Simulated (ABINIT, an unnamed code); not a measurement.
# CsCaH3 (Pm-3m): response to strain, field and displacements, part 3 of 3

Aim: elastic and dielectric response of CsCaH3 (Pm-3m).

ABINIT 10.8.3; DFT LDA, scalar-relativistic, plane waves, PseudoDojo norm-conserving pseudopotentials.

So far, mean static dielectric tensor (ions relaxed, fixed cell): step 6 (zone-centre analysis) 9.77.

### Step 7. Finite strains in the unnamed code

Finite strains of the cell give the same constants by another road.

This step: DFT LDA, scalar-relativistic, plane waves, PseudoDojo norm-conserving pseudopotentials (unnamed code).

input.yaml reads:

```yaml
crystal:
  lattice:
    - [4.4673985019, 0.0, 0.0]
    - [0.0, 4.4673985019, 0.0]
    - [0.0, 0.0, 4.4673985019]
  atoms:
    - { symbol: Cs, position: [0.0, 0.0, 0.0] }
    - { symbol: Ca, position: [0.5, 0.5, 0.5] }
    - { symbol: H, position: [0.5, 0.0, 0.5] }
    - { symbol: H, position: [0.0, 0.5, 0.5] }
    - { symbol: H, position: [0.5, 0.5, 0.0] }
kpoints:
  mp_grid: { grid: [4, 4, 4] }
hamiltonian:
  xc: lda
  pseudopotentials: { kind: nc, accuracy: standard }
scf:
  occupations: { method: fixed }
output:
  forces: true
  stress: true
  eigenvalues: true
basis:
  ecutwfc: 1061.244
elastic:
  mode: relaxed_ion
```

On the command line:

```console
dft run input.yaml --threads 4 --pin off --max-ram 8192MiB --backend cpu --events-out ev --progress --plain --runs-dir out
```

The program printed:

```text
Engine: dft, x86_64-unknown-linux-gnu
Pseudopotentials: kind: nc
Pseudopotential: Cs, nc, valence charge 9, recommended cutoff 653.07327 eV (normal), Cs.nc.paw (PseudoDojo's, or run here from an input of PseudoDojo's; its table is named by hamiltonian.pseudopotentials.accuracy)
Pseudopotential: Ca, nc, valence charge 10, recommended cutoff 979.609905 eV (normal), Ca.nc.paw (PseudoDojo's, or run here from an input of PseudoDojo's; its table is named by hamiltonian.pseudopotentials.accuracy)
Pseudopotential: H, nc, valence charge 1, recommended cutoff 1006.821291 eV (normal), H.nc.paw (PseudoDojo's, or run here from an input of PseudoDojo's; its table is named by hamiltonian.pseudopotentials.accuracy)
Functional definition: SPW92
  exchange = slater_x
  correlation = pw_c
Crystal: 5 atoms, lattice volume = 89.159 Å³
Basis set: ecut = 1061.244 eV, 6979 PW (Γ)
Bands: 16, of which v1, the nominal top of the filled ones, is band 11 counted from 1 (10 counted from 0)
Symmetry: 48 space group operations
Space group: Pm-3m (ITA 221), of the structure as read, at distance tolerance 4.5e-5 Å
k-points: 10 of 64
Non-local potential: Cs, projectors of the file, l = 0: 2, l = 1: 2, l = 2: 2, l = 3: 2
Non-local potential: Ca, projectors of the file, l = 0: 2, l = 1: 2, l = 2: 2
Non-local potential: H, projectors of the file, l = 0: 2, l = 1: 1
Initial density: superposition of atomic densities (chi_scale 0.1, normalization cell, long waves kept (reshape's long-wave potential 0.00 eV rms))
Initial wavefunctions: pseudopotential atomic-orbital guess
Functional: x = slater, c = lda
SCF iter   1: F=—  HF=-1740.420679 eV  |F-HF|=—  |Δ(HF+E_count)|=         —  Δρ=5.29e-2  dr2=3.00e0  ethr=3.10e-3  ⟨swp⟩=7.0  Hψ=973  notcnv=0  defer=21
preconditioner: auto → Resta (q_TF=auto, 2.161 Å⁻¹)  ε∞=3.3  [insulator: Δε(μ)=3.701 eV  Ē_g=9.037 eV  n_scr=18 (ndim 8)  ℏωp=13.6 eV  f_vac=0.000  ε∞_Penn≈3.3]
SCF iter   2: F=—  HF=-1739.525878 eV  |F-HF|=—  |Δ(HF+E_count)|=   8.95e-1  Δρ=2.21e-2  dr2=6.38e-1  ethr=3.10e-3  ⟨swp⟩=3.0  Hψ=321  notcnv=0  defer=23
SCF iter   3: F=—  HF=-1739.302392 eV  |F-HF|=—  |Δ(HF+E_count)|=   2.23e-1  Δρ=3.94e-3  dr2=1.03e-2  ethr=2.90e-3  ⟨swp⟩=2.8  Hψ=307  notcnv=0  defer=23
SCF iter   4: F=—  HF=-1739.303159 eV  |F-HF|=—  |Δ(HF+E_count)|=   7.68e-4  Δρ=8.90e-4  dr2=7.46e-4  ethr=4.70e-5  ⟨swp⟩=4.2  Hψ=279  notcnv=0  defer=25
SCF iter   5: F=—  HF=-1739.302936 eV  |F-HF|=—  |Δ(HF+E_count)|=   2.23e-4  Δρ=1.85e-4  dr2=2.88e-5  ethr=3.39e-6  ⟨swp⟩=3.6  Hψ=321  notcnv=0  defer=26
SCF iter   6: F=—  HF=-1739.302937 eV  |F-HF|=—  |Δ(HF+E_count)|=   1.36e-6  Δρ=3.61e-5  dr2=9.13e-7  ethr=1.31e-7  ⟨swp⟩=2.7  Hψ=261  notcnv=0  defer=25
SCF iter   7: F=—  HF=-1739.303032 eV  |F-HF|=—  |Δ(HF+E_count)|=   9.41e-5  Δρ=6.28e-6  dr2=3.16e-8  ethr=4.15e-9  ⟨swp⟩=2.3  Hψ=244  notcnv=0  defer=22
SCF iter   8: F=—  HF=-1739.303032 eV  |F-HF|=—  |Δ(HF+E_count)|=   1.48e-8  Δρ=8.01e-7  dr2=4.04e-10  ethr=1.44e-10  ⟨swp⟩=2.2  Hψ=251  notcnv=0  defer=22
SCF iter   9: F=—  HF=-1739.303032 eV  |F-HF|=—  |Δ(HF+E_count)|=  3.08e-10  Δρ=1.30e-7  dr2=1.41e-11  ethr=1.84e-12  ⟨swp⟩=2.3  Hψ=260  notcnv=0  defer=22
SCF iter  10: F=—  HF=-1739.303032 eV  |F-HF|=—  |Δ(HF+E_count)|=  2.27e-13  Δρ=1.17e-8  dr2=2.00e-13  ethr=6.39e-14 (applied; sched 1.00e-12)  ⟨swp⟩=2.3  Hψ=203  notcnv=0  defer=22
[...]
SCF 1 converged in 11 iterations: F = -1739.303032 eV  dr2 = 7.99e-15
Crystal: 5 atoms, lattice volume = 88.802 Å³
Symmetry: 16 space group operations
k-points: 18 of 64
Initial density: handed on by an earlier stage of this run
Initial wavefunctions: those handed on with the density
[...]
preconditioner: auto → Resta (q_TF=auto, 2.162 Å⁻¹)  ε∞=3.3  [insulator: Δε(μ)=2.661 eV  Ē_g=9.019 eV  n_scr=18 (ndim 8)  ℏωp=13.7 eV  f_vac=0.000  ε∞_Penn≈3.3]
[...]
SCF 2 converged in 8 iterations: F = -1739.302745 eV  dr2 = 8.33e-14
Crystal: 5 atoms, lattice volume = 89.515 Å³
Basis set: ecut = 1061.244 eV, 7027 PW (Γ)
[...]
preconditioner: auto → Resta (q_TF=auto, 2.159 Å⁻¹)  ε∞=3.3  [insulator: Δε(μ)=2.666 eV  Ē_g=9.006 eV  n_scr=18 (ndim 8)  ℏωp=13.6 eV  f_vac=0.000  ε∞_Penn≈3.3]
[...]
SCF 3 converged in 6 iterations: F = -1739.302763 eV  dr2 = 1.20e-14
Crystal: 5 atoms, lattice volume = 89.337 Å³
Basis set: ecut = 1061.244 eV, 7011 PW (Γ)
[...]
preconditioner: auto → Resta (q_TF=auto, 2.160 Å⁻¹)  ε∞=3.3  [insulator: Δε(μ)=2.667 eV  Ē_g=9.011 eV  n_scr=18 (ndim 8)  ℏωp=13.6 eV  f_vac=0.000  ε∞_Penn≈3.3]
[...]
SCF 4 converged in 3 iterations: F = -1739.302965 eV  dr2 = 2.09e-15
Crystal: 5 atoms, lattice volume = 88.980 Å³
[...]
preconditioner: auto → Resta (q_TF=auto, 2.161 Å⁻¹)  ε∞=3.3  [insulator: Δε(μ)=2.662 eV  Ē_g=9.016 eV  n_scr=18 (ndim 8)  ℏωp=13.6 eV  f_vac=0.000  ε∞_Penn≈3.3]
[...]
SCF 5 converged in 3 iterations: F = -1739.302957 eV  dr2 = 4.38e-15
Crystal: 5 atoms, lattice volume = 89.158 Å³
Basis set: ecut = 1061.244 eV, 7003 PW (Γ)
Symmetry: 8 space group operations
k-points: 21 of 64
[...]
preconditioner: auto → Resta (q_TF=auto, 2.161 Å⁻¹)  ε∞=3.3  [insulator: Δε(μ)=2.659 eV  Ē_g=9.015 eV  n_scr=18 (ndim 8)  ℏωp=13.6 eV  f_vac=0.000  ε∞_Penn≈3.3]
[...]
SCF 6 converged in 7 iterations: F = -1739.302936 eV  dr2 = 3.68e-14
[...]
preconditioner: auto → Resta (q_TF=auto, 2.161 Å⁻¹)  ε∞=3.3  [insulator: Δε(μ)=2.658 eV  Ē_g=9.012 eV  n_scr=18 (ndim 8)  ℏωp=13.6 eV  f_vac=0.000  ε∞_Penn≈3.3]
SCF iter   2: F=—  HF=-1739.302936 eV  |F-HF|=—  |Δ(HF+E_count)|=  4.51e-10  Δρ=8.41e-7  dr2=8.71e-10  ethr=1.43e-11  ⟨swp⟩=2.0  Hψ=345  notcnv=0  defer=25
SCF iter   3: F=—  HF=-1739.302936 eV  |F-HF|=—  |Δ(HF+E_count)|=  1.59e-10  Δρ=1.43e-7  dr2=2.77e-11  ethr=3.96e-12  ⟨swp⟩=2.1  Hψ=388  notcnv=0  defer=25
SCF iter   4: F=—  HF=-1739.302936 eV  |F-HF|=—  |Δ(HF+E_count)|=  3.64e-12  Δρ=3.20e-8  dr2=6.05e-13  ethr=1.26e-13 (applied; sched 1.00e-12)  ⟨swp⟩=2.2  Hψ=442  notcnv=0  defer=25
SCF iter   5: F=-1739.302936 eV  HF=-1739.302936 eV  |F-HF|=6.82e-13  |Δ(HF+E_count)|=    0.00e0  Δρ=9.49e-9  dr2=4.66e-14  ethr=1.00e-12  ⟨swp⟩=5.7  Hψ=1382  notcnv=0
SCF 7 converged in 5 iterations: F = -1739.302936 eV  dr2 = 4.66e-14
Basis set: ecut = 1061.244 eV, 6987 PW (Γ)
SCF iter   1: F=—  HF=-1739.303006 eV  |F-HF|=—  |Δ(HF+E_count)|=         —  Δρ=2.51e-7  dr2=2.00e-12  ethr=1.00e-12  ⟨swp⟩=5.8  Hψ=1870  notcnv=0  defer=29
preconditioner: auto → Resta (q_TF=auto, 2.161 Å⁻¹)  ε∞=3.3  [insulator: Δε(μ)=2.663 eV  Ē_g=9.015 eV  n_scr=18 (ndim 8)  ℏωp=13.6 eV  f_vac=0.000  ε∞_Penn≈3.3]
SCF iter   2: F=—  HF=-1739.303006 eV  |F-HF|=—  |Δ(HF+E_count)|=  2.23e-11  Δρ=1.27e-7  dr2=4.95e-13  ethr=9.10e-15 (applied; sched 1.00e-12)  ⟨swp⟩=2.6  Hψ=718  notcnv=0  defer=29
SCF iter   3: F=-1739.303006 eV  HF=-1739.303006 eV  |F-HF|=0.00e0  |Δ(HF+E_count)|=  7.73e-12  Δρ=5.99e-9  dr2=8.36e-15  ethr=1.00e-12  ⟨swp⟩=4.1  Hψ=1413  notcnv=0
SCF 8 converged in 3 iterations: F = -1739.303006 eV  dr2 = 8.36e-15
SCF iter   1: F=—  HF=-1739.303006 eV  |F-HF|=—  |Δ(HF+E_count)|=         —  Δρ=2.51e-7  dr2=1.98e-12  ethr=1.00e-12  ⟨swp⟩=6.3  Hψ=2006  notcnv=0  defer=44
preconditioner: auto → Resta (q_TF=auto, 2.161 Å⁻¹)  ε∞=3.3  [insulator: Δε(μ)=2.663 eV  Ē_g=9.013 eV  n_scr=18 (ndim 8)  ℏωp=13.6 eV  f_vac=0.000  ε∞_Penn≈3.3]
SCF iter   2: F=—  HF=-1739.303006 eV  |F-HF|=—  |Δ(HF+E_count)|=  2.25e-11  Δρ=1.28e-7  dr2=5.13e-13  ethr=9.00e-15 (applied; sched 1.00e-12)  ⟨swp⟩=2.6  Hψ=712  notcnv=0  defer=44
SCF iter   3: F=-1739.303006 eV  HF=-1739.303006 eV  |F-HF|=0.00e0  |Δ(HF+E_count)|=  7.50e-12  Δρ=2.27e-9  dr2=3.08e-15  ethr=1.00e-12  ⟨swp⟩=4.0  Hψ=1454  notcnv=0
SCF 9 converged in 3 iterations: F = -1739.303006 eV  dr2 = 3.08e-15
SCF converged after 11 iterations
Free energy (F): -1739.303032 eV
Harris-Foulkes:  -1739.303032 eV  (|F-HF|=9.09e-13)
Internal energy: -1739.303032 eV  (E = F + TS)
E sigma→0 (E₀):  -1739.303032 eV
Fermi energy:    3.748215 eV
--- Per-component energies (eV) ---
  E_band       = -201.686659
  E_kinetic    = 546.164480
  E_local      = -1240.670974  (includes V_loc(G=0)·N_el)
  E_nonlocal   = 170.908584
  E_hartree    = 337.268690
  E_xc         = -413.355882
  E_vxc        = -352.626129  (∫ρ·V_xc dr)
  E_ewald      = -1139.617929
  E_smearing   = -0.000000  (= −TS)
  E_closure    = 0.000000  (closes the sum)
  Σ components = -1739.303032   (vs F -1739.303032, Δ=0.00e0)
--- Forces (eV/Å), atoms counted from 1 ---
  atom   1  Cs     0.00000000    -0.00000000    -0.00000000
  atom   2  Ca     0.00000000    -0.00000000    -0.00000000
  atom   3  H     -0.00000000     0.00000000     0.00000000
  atom   4  H      0.00000000    -0.00000000    -0.00000000
  atom   5  H      0.00000000    -0.00000000    -0.00000000
  max |Σ_I F_I| component: 7.89e-29 eV/Å
--- Stress (GPa, compression-positive) ---
        0.002479       0.000000       0.000000
        0.000000       0.002479      -0.000000
        0.000000      -0.000000       0.002479
  P = ⅓ Tr σ = 0.0025 GPa (0.025 kbar)
--- Band table (eV; the first three rows and the last of 10) ---
  k-point 0: bands = [... 7 lower, -3.1290, 0.6527, 2.7738, 2.7738, 9.1714, 9.1714, 9.1714, 10.1051, ... 1 higher]
  k-point 1: bands = [... 7 lower, -3.1073, 1.3520, 2.9229, 3.0029, 8.9745, 8.9745, 9.0626, 9.3506, ... 1 higher]
  k-point 2: bands = [... 7 lower, -3.0854, 2.4797, 2.6972, 3.0924, 8.2918, 8.9648, 8.9648, 9.1654, ... 1 higher]
  k-point 9: bands = [... 7 lower, -3.5311, 2.9523, 2.9523, 2.9523, 8.3222, 8.3222, 8.3222, 8.8200, ... 1 higher]
--- Elastic constants: 2 strain directions × 4 members + reference (group order 48) ---
  dense FFT box of the reference and of every strained cell: 48×48×48
  strains applied: 11, 23; error gains: componentwise 1.00 (the most a stress slope's error grows in a printed constant), spectral 1.73 (1 for all six strains in a standard setting)
  C = ∂σ_k/∂η_j (tension-positive GPa; Voigt order 11 22 33 23 13 12):
        61.862     11.573     11.573     -0.000     -0.000     -0.000
        11.573     61.862     11.573     -0.000     -0.000     -0.000
        11.573     11.573     61.862     -0.000     -0.000     -0.000
         0.000     -0.000     -0.000     21.028      0.000      0.000
         0.000     -0.000     -0.000      0.000     21.028      0.000
         0.000     -0.000     -0.000      0.000      0.000     21.028
  reference stress σ⁰ (GPa):     -0.002     -0.002     -0.002      0.000     -0.000     -0.000
  C* (energy form; C + prestress term) asymmetry max|C*_kj − C*_jk| = 1.776e-15 GPa — a small one proves nothing (zero by symmetry where the batch's group is 432, −43m or m−3m); a large one is finite-difference/SCF noise where every solve meets its electron count
  moduli (Voigt/Reuss/Hill, GPa): K = 28.34/28.34/28.34   G = 22.67/22.50/22.59   E = 53.54   ν = 0.185
  mechanically stable: yes (min eigenvalue of sym C = 21.03 GPa)
  strain η (Voigt 11):  stress-route row diagonal C_11 = 61.86 GPa, energy-path curvature d²(F+E_count+ΔE)/dδ²/Ω₀ = 61.86 GPa
    cells at ±δ against ±2δ: C11 61.86 and 61.87 GPa, apart by 0.01 % of the column's largest entry
         δ    σ_11 (GPa)             F (eV)   n_scf  n_hpsi   n_pw
    -4.000e-3      -0.2539       -1739.3027449       8    5904   6996   relax 0 steps, max|allowed force component| 2.57e-30 eV/Å
    -2.000e-3      -0.1272       -1739.3029573       3    4074   7012   relax 0 steps, max|allowed force component| 1.06e-29 eV/Å
     2.000e-3       0.1203       -1739.3029648       3    4007   7088   relax 0 steps, max|allowed force component| 4.91e-30 eV/Å
     4.000e-3       0.2411       -1739.3027635       6    4676   7088   relax 0 steps, max|allowed force component| 1.40e-28 eV/Å
  strain η (Voigt 23):  stress-route row diagonal C_44 = 21.03 GPa, energy-path curvature d²(F+E_count+ΔE)/dδ²/Ω₀ = 21.03 GPa
    cells at ±δ against ±2δ: C44 21.03 and 21.03 GPa, apart by 0.00 % of the column's largest entry
         δ    σ_23 (GPa)             F (eV)   n_scf  n_hpsi   n_pw
    -4.000e-3      -0.0841       -1739.3029357       7    6148   7022   relax 0 steps, max|allowed force component| 3.61e-29 eV/Å
    -2.000e-3      -0.0421       -1739.3030065       3    4676   7024   relax 0 steps, max|allowed force component| 5.05e-30 eV/Å
     2.000e-3       0.0421       -1739.3030065       3    4515   7024   relax 0 steps, max|allowed force component| 5.17e-30 eV/Å
     4.000e-3       0.0841       -1739.3029357       5    5028   7022   relax 0 steps, max|allowed force component| 9.41e-29 eV/Å
```

Run time: 5.4 s. Hardware: 4 threads of Intel Xeon 6975P-C (Granite Rapids), shared host; peak memory 0.55 GiB.

This step gave:

```yaml
pressure: 0.002479 GPa
gap_on_the_k_mesh: 2.667 eV
```

The Voigt bulk modulus by finite strains is 28.34 GPa.

### Step 8. The two compared

The two runs side by side. Further quantities:

```tsv
quantity	ABINIT	unnamed code
C11 (GPa)	61.73	61.86
C12 (GPa)	11.54	11.57
C13 (GPa)	11.54	11.57
C22 (GPa)	61.73	61.86
C23 (GPa)	11.54	11.57
C33 (GPa)	61.73	61.86
C44 (GPa)	21.02	21.03
C55 (GPa)	21.02	21.03
C66 (GPa)	21.02	21.03
```

### Step 9. Results

| Item | Value |
| --- | --- |
| space group after relaxation | Pm-3m |
| volume per atom | 17.8 Å³ |
| highest optical zone-centre mode (no LO-TO term) | 1110 cm⁻¹ |
| lowest optical zone-centre mode | 117.4 cm⁻¹ |
| highest mode moved by the LO-TO term | 1195 cm⁻¹ |
| mean high-frequency dielectric constant | 3.85 |
| largest Born charge in size (third of the trace) | 1.93 e |
| mean static dielectric constant | 9.77 |
| C11, C33, C44, C12 (relaxed ions) | 61.73, 61.73, 21.02, 11.54 GPa |
| imaginary optical modes at the zone centre (no q mesh in this session) | none |

CsCaH3 (Pm-3m) has a bulk modulus of 28.27 GPa (Voigt mean, relaxed ions). With an inversion centre the piezoelectric tensor vanishes by symmetry. At the LDA level the optical modes of CsCaH3 (Pm-3m) at the zone centre (no LO-TO term) run from 117 to 1110 cm⁻¹. Along the directions run, the highest mode that the macroscopic field moves lies at 1195 cm⁻¹. Lattice motion raises the mean dielectric constant from 3.847 to 9.774. Clamped and relaxed constants agree within 0.5 GPa. Strain response and finite strains agree within 0.2 % of the largest constant. These are harmonic frequencies at zero temperature: anharmonic shifts and linewidths and thermal expansion are left out. Spin-orbit coupling is left out, which can matter for the heavy elements here. The structure comes from a database by way of an earlier relaxation and need not be the phase that is stable at ambient conditions.

[Host names and launcher messages were left out of these logs when they were recorded.]

[Logs are printed without paths, hosts, clocks, repeated set-up lines and the standing remarks that a program may print on its own settings, such as how far it seeks lower states.]

[Hosts, paths, dates, database ids (printed as entryN), source tags and the programs' standing remarks are cut or masked in the printed files.]
